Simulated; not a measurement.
# Te (P3_121): how G0W0 depends on its starting point, part 2 of 2

Aim: G0W0 for Te (P3_121) on several starting functionals, at one mesh, band count and screening cutoff.

G0W0 on several functionals, plane waves, PAW. Known limits of the many-body steps: not at the basis limit; model gap, bands may invert with spin-orbit coupling; mesh may overstate the screening; screening runs away on this mesh; no spin-orbit coupling; coarse k mesh.

So far. Step 4 (G0W0 on PBE): Against the run with 6×6×4 mesh, 231 empty bands, screening to 100 eV, PAW set soft_1 files on PBEsol, the gap moves by +0.02 eV, while the start moved by +0.04 eV. Step 5 (G0W0 on r2SCAN): Against the run with 6×6×4 mesh, 231 empty bands, screening to 100 eV, PAW set soft_1 files on PBE, the gap moves by +0.11 eV, while the start moved by +0.17 eV.

In doubt: masses and optical values from hybrid runs of this build are listed as unsure (steps 6, 7, 8), which bears on the screening that GW takes from such a start.

### Step 6. G0W0 on HSE06

This step: G0W0 on HSE06, plane waves, PAW; PAW set soft_1.

input.yaml reads:

```yaml
crystal:
  lattice:
    - [4.4572, 0.0, 0.0]
    - [-2.2286, 3.8600484297, 0.0]
    - [0.0, 0.0, 5.929]
  atoms:
    - { symbol: Te, position: [0.2633, 0.0, 0.3333333333] }
    - { symbol: Te, position: [0.0, 0.2633, 0.6666666667] }
    - { symbol: Te, position: [0.7367, 0.7367, 0.0] }
kpoints:
  mp_grid: { grid: [6, 6, 4] }
hamiltonian:
  xc: hse06
  pseudopotentials: { kind: paw, paw: { folder: soft_1 } }
scf:
  occupations: { method: fixed }
gw:
  n_empty_bands: 231
  ecut_chi: 100
  qp_bands: [v2, c2]
  qp_kpoints: band_edges
  screening: { model: contour_deformation }
```

On the command line:

```sh
$ dft run input.yaml --threads 2 --pin off --max-ram 92160MiB --backend cuda --events-out ev --progress --plain --runs-dir out --devices 1 --max-vram 13GiB
```

Numbers of over 12 decimals in the logs are rounded to 6 here.

Log:

```text
GPUs: using 1 of 1 available (devices: 1).
[...]
davidson cushion auto → on  (no smearing: the cushion is to keep the highest requested band from converging to the state above it; pin scf.eigensolver.cushion to override)
[...]
GPU FFT provider: cuFFT
GPU libraries: cuBLAS 13.8.2, cuFFT 12.4.0, cuSOLVER 12.3.4
Crystal: 3 atoms, lattice volume = 102.008 Å³
Basis set: ecut = 420 eV, 2017 PW (Γ)
[...]
3    25      9.7513   -10.3765    -3.2900   -13.6408  0.7585     9.7255     9.7255  root
     3    26      9.8595   -10.3958    -3.3448   -13.7147  0.7546     9.8336     9.8336  root
[...]
23    23      8.3771   -15.4594     0.6188   -14.8055  0.7610     8.3421     8.3421  root
    23    24      8.3771   -15.4594     0.6188   -14.8055  0.7610     8.3421     8.3421  root
    23    25      9.0093   -10.5948    -3.0570   -13.6526  0.7655     9.0101     9.0101  root
    23    26     10.3613   -10.1118    -3.4016   -13.4786  0.7514    10.3265    10.3265  root
[key lines of the parts left out:]
Free energy (F): -20953.227804 eV
Fermi energy:    8.377143 eV
```

Elapsed: 2.3 min, on 1 × NVIDIA H100 80GB HBM3 (shared by 6 runs) with 2 threads of AMD EPYC 7R13 (Zen 3), shared host; peak memory 1.9 GiB; 2.9 min of CPU time.

This step gave:

```
bands summed                                 : 255
RPA ε∞ on this mesh (eigenvalues)            : 25.84, 25.84, 28.00
plane waves in the screening matrix          : 237
G0W0 gap on the mesh                         : 0.6680 eV
k of the valence top                         : 0.3333, 0.3333, -0.5
k of the conduction bottom                   : 0.3333, 0.3333, -0.5
starting gap on the mesh                     : 0.6322 eV
least direct G0W0 gap on the computed points : 0.6680 eV
```

Against the run with 6×6×4 mesh, 231 empty bands, screening to 100 eV, PAW set soft_1 files on r2SCAN, the gap moves by +0.13 eV, while the start moved by +0.28 eV.

### Step 7. G0W0 on PBE0

This step: G0W0 on PBE0, plane waves, PAW; PAW set soft_1.

Changes to input.yaml since step 6:

```diff
@@ -12,3 +12,3 @@
 hamiltonian:
-  xc: hse06
+  xc: pbe0
   pseudopotentials: { kind: paw, paw: { folder: soft_1 } }
```

Log:

```text
GPUs: using 1 of 1 available (devices: 1).
[...]
GPU FFT provider: cuFFT
GPU libraries: cuBLAS 13.8.2, cuFFT 12.4.0, cuSOLVER 12.3.4
Crystal: 3 atoms, lattice volume = 102.008 Å³
Basis set: ecut = 420 eV, 2017 PW (Γ)
Bands: 29, of which v1, the nominal top of the filled ones, is band 24 counted from 1 (23 counted from 0)
Symmetry: 6 space group operations
[...]
k-points: 24 of 144 (time reversal used)
[...]
3    25     10.0634   -10.3097    -3.2427   -13.3074  0.7829     9.8192     9.8184  root
     3    26     10.1853   -10.3078    -3.2949   -13.3468  0.7792     9.9303     9.9294  root
[...]
23    23      8.1053   -15.5141     0.6040   -15.0782  0.7847     8.2732     8.2735  root
    23    24      8.1053   -15.5141     0.6040   -15.0782  0.7847     8.2732     8.2735  root
    23    25      9.2850   -10.5254    -3.0363   -13.3678  0.7890     9.0915     9.0911  root
    23    26     10.6799   -10.0560    -3.3317   -13.1398  0.7773    10.4330    10.4320  root
[key lines of the parts left out:]
Free energy (F): -20950.647330 eV
Fermi energy:    8.105349 eV
```

Run time: 1.8 min. Hardware: 1 × NVIDIA H100 80GB HBM3 (shared by 6 runs) with 2 threads; peak memory 1.9 GiB.

This step gave:

```
bands summed                                 : 255
RPA ε∞ on this mesh (eigenvalues)            : 15.41, 15.41, 20.51
plane waves in the screening matrix          : 237
G0W0 gap on the mesh                         : 0.8176 eV
k of the valence top                         : 0.3333, 0.3333, -0.5
k of the conduction bottom                   : 0.3333, 0.3333, -0.5
starting gap on the mesh                     : 1.180 eV
least direct G0W0 gap on the computed points : 0.8176 eV
```

Against the run with 6×6×4 mesh, 231 empty bands, screening to 100 eV, PAW set soft_1 files on HSE06, the gap moves by +0.15 eV, while the start moved by +0.55 eV.

### Step 8. G0W0 on Hartree-Fock

This step: G0W0 on Hartree-Fock, plane waves, PAW; PAW set soft_1.

Changes to input.yaml since step 7:

```diff
@@ -12,3 +12,3 @@
 hamiltonian:
-  xc: pbe0
+  xc: hf
   pseudopotentials: { kind: paw, paw: { folder: soft_1 } }
```

Log:

```text
GPUs: using 1 of 1 available (devices: 1).
[...]
GPU FFT provider: cuFFT
GPU libraries: cuBLAS 13.8.2, cuFFT 12.4.0, cuSOLVER 12.3.4
Crystal: 3 atoms, lattice volume = 102.008 Å³
Basis set: ecut = 420 eV, 2017 PW (Γ)
Bands: 29, of which v1, the nominal top of the filled ones, is band 24 counted from 1 (23 counted from 0)
Symmetry: 6 space group operations
[...]
k-points: 24 of 144 (time reversal used)
[...]
2    25     12.7961    -9.1744    -2.5958    -9.1995  0.8672    10.2491    10.2254  root
     2    26     13.2262    -8.4451    -2.8443    -8.4678  0.8692    10.4348    10.4046  root
[...]
23    23      7.1297   -16.0012     0.8055   -15.9621  0.8671     7.8939     7.8961  root
    23    24      7.1297   -16.0012     0.8055   -15.9621  0.8671     7.8939     7.8961  root
    23    25     12.6831    -9.5817    -2.7748    -9.6197  0.8684     9.9729     9.9463  root
    23    26     14.1317    -9.1447    -2.7926    -9.1738  0.8640    11.3991    11.3682  root
[key lines of the parts left out:]
Free energy (F): -20753.491785 eV
Fermi energy:    7.129721 eV
```

The job ended after 2 min (1 × NVIDIA H100 80GB HBM3 (shared by 6 runs) with 2 threads; peak memory 2 GiB; 2.6 min of CPU time).

Numbers from this step:

| Item | Value |
| --- | --- |
| bands summed | 255 |
| RPA ε∞ on this mesh (eigenvalues) | 4.319, 4.319, 5.807 |
| plane waves in the screening matrix | 237 |
| G0W0 gap on the mesh | 2.050 eV |
| k of the valence top | 0.3333, 0.3333, -0.5 |
| k of the conduction bottom | 0.3333, 0.3333, -0.5 |
| starting gap on the mesh | 5.553 eV |
| least direct G0W0 gap on the computed points | 2.050 eV |

Against the run with 6×6×4 mesh, 231 empty bands, screening to 100 eV, PAW set soft_1 files on PBE0, the gap moves by +1.23 eV, while the start moved by +4.37 eV.

### Step 9. The starts together

All on the 6×6×4 mesh with 231 empty bands and screening to 100 eV. Times are wall times on 1 × NVIDIA H100 80GB HBM3 (shared by 6 runs) with 2 threads of AMD EPYC 7R13 (Zen 3), shared host, good to a factor of about two.

```tsv
start	starting gap (eV)	shift (eV)	G0W0 gap (eV)	RPA ε∞ (harmonic mean)	Z (valence, conduction)	time
LDA	0.12	+0.26	0.39	141.77	0.71, 0.72	41 s
PBEsol	0.14	+0.26	0.40	133.54	0.72, 0.72	47 s
PBE	0.18	+0.24	0.42	112.73	0.72, 0.72	22 s
r2SCAN	0.36	+0.18	0.54	53.74	0.74, 0.74	69 s
HSE06	0.63	+0.04	0.67	26.52	0.76, 0.77	2.3 min
PBE0	1.18	−0.36	0.82	16.80	0.78, 0.79	1.8 min
Hartree-Fock	5.55	−3.50	2.05	4.72	0.87, 0.87	2 min
```

How the two edges are built up, in eV (the quasiparticle level is the starting level plus Σx plus Σc less Vxc):

```tsv
run	edge	start	Σx	Σc	Vxc	Z	QP
LDA	valence top	8.39	-15.35	0.44	-14.91	0.71	8.40
LDA	conduction bottom	8.52	-11.04	-3.00	-14.32	0.72	8.79
PBEsol	valence top	8.57	-15.29	0.50	-14.65	0.72	8.44
PBEsol	conduction bottom	8.71	-10.96	-2.96	-14.05	0.72	8.84
PBE	valence top	8.71	-15.32	0.56	-14.54	0.72	8.49
PBE	conduction bottom	8.89	-10.94	-2.94	-13.91	0.72	8.91
r2SCAN	valence top	8.56	-15.41	0.60	-14.67	0.74	8.43
r2SCAN	conduction bottom	8.92	-10.87	-3.00	-13.92	0.74	8.97
```

### Step 10. What came out

```json
{"G0W0@LDA": "0.39 eV (start 0.12 eV)", "G0W0@PBEsol": "0.40 eV (start 0.14 eV)", "G0W0@PBE": "0.42 eV (start 0.18 eV)", "G0W0@r2SCAN": "0.54 eV (start 0.36 eV)", "G0W0@HSE06": "0.67 eV (start 0.63 eV)", "G0W0@PBE0": "0.82 eV (start 1.18 eV)", "G0W0@Hartree-Fock": "2.05 eV (start 5.55 eV)", "known limits": "not at the basis limit; model gap, bands may invert with spin-orbit coupling; mesh may overstate the screening; screening runs away on this mesh; no spin-orbit coupling; coarse k mesh"}
```

In words: The starting gaps span 5.43 eV and the G0W0 gaps 1.66 eV. Between LDA and Hartree-Fock, 1.66 eV of the 5.43 eV survives, 31 %. On PBE0 and Hartree-Fock the correction is negative: that start lies above its own G0W0 value. The smallest correction, +0.04 eV, is on HSE06, the start nearest to reproducing itself. Bands and cutoff are finite, so the gap is not at the basis limit. The miss can reach some tenths of an eV and take either sign; the mesh is an error of its own. The 6×6×4 mesh is coarse for this cell (its supercell is 24 Å along the shortest edge). The RPA ε∞ on it, from the LDA start, is 52.12 and 1013.69; such meshes misread the long-range screening, most where the gap is narrow. The program warns that the mesh is coarse for exact exchange, which bears on the hybrid start's gap. With atoms this heavy and so narrow a gap, spin-orbit coupling can invert the bands. These scalar-relativistic gaps are then model values, not to be set against experiment, and a spin-orbit change taken from DFT can't simply be added. For the r2SCAN and HSE06 start: The RPA ε∞ on this mesh reaches over 25; with a narrow direct gap a coarse mesh can overstate it, and the correction is then too small. For the LDA, PBEsol and PBE start: On this mesh the RPA ε∞ passes 90, more than nearly any semiconductor shows; a coarse mesh does this where one point with a narrow direct gap carries much weight. The screening is then too strong, and the G0W0 gap should not be taken as the material's.

[Paths, hosts, dates, memory and timing lines, banners, echoed tables and standing remarks are left out of the program output.]

[Logs are printed without paths, hosts, clocks, repeated set-up lines and the standing remarks that a program may print on its own settings, such as how far it seeks lower states.]

[Runs of the session that timed out or met a known fault of the program may be left out.]

[Cells called generated may have been cut or substituted from an entry of the Crystallography Open Database or the Materials Project.]

[Hosts, paths, dates, database ids (printed as entryN), source tags and the programs' standing remarks are cut or masked in the printed files.]
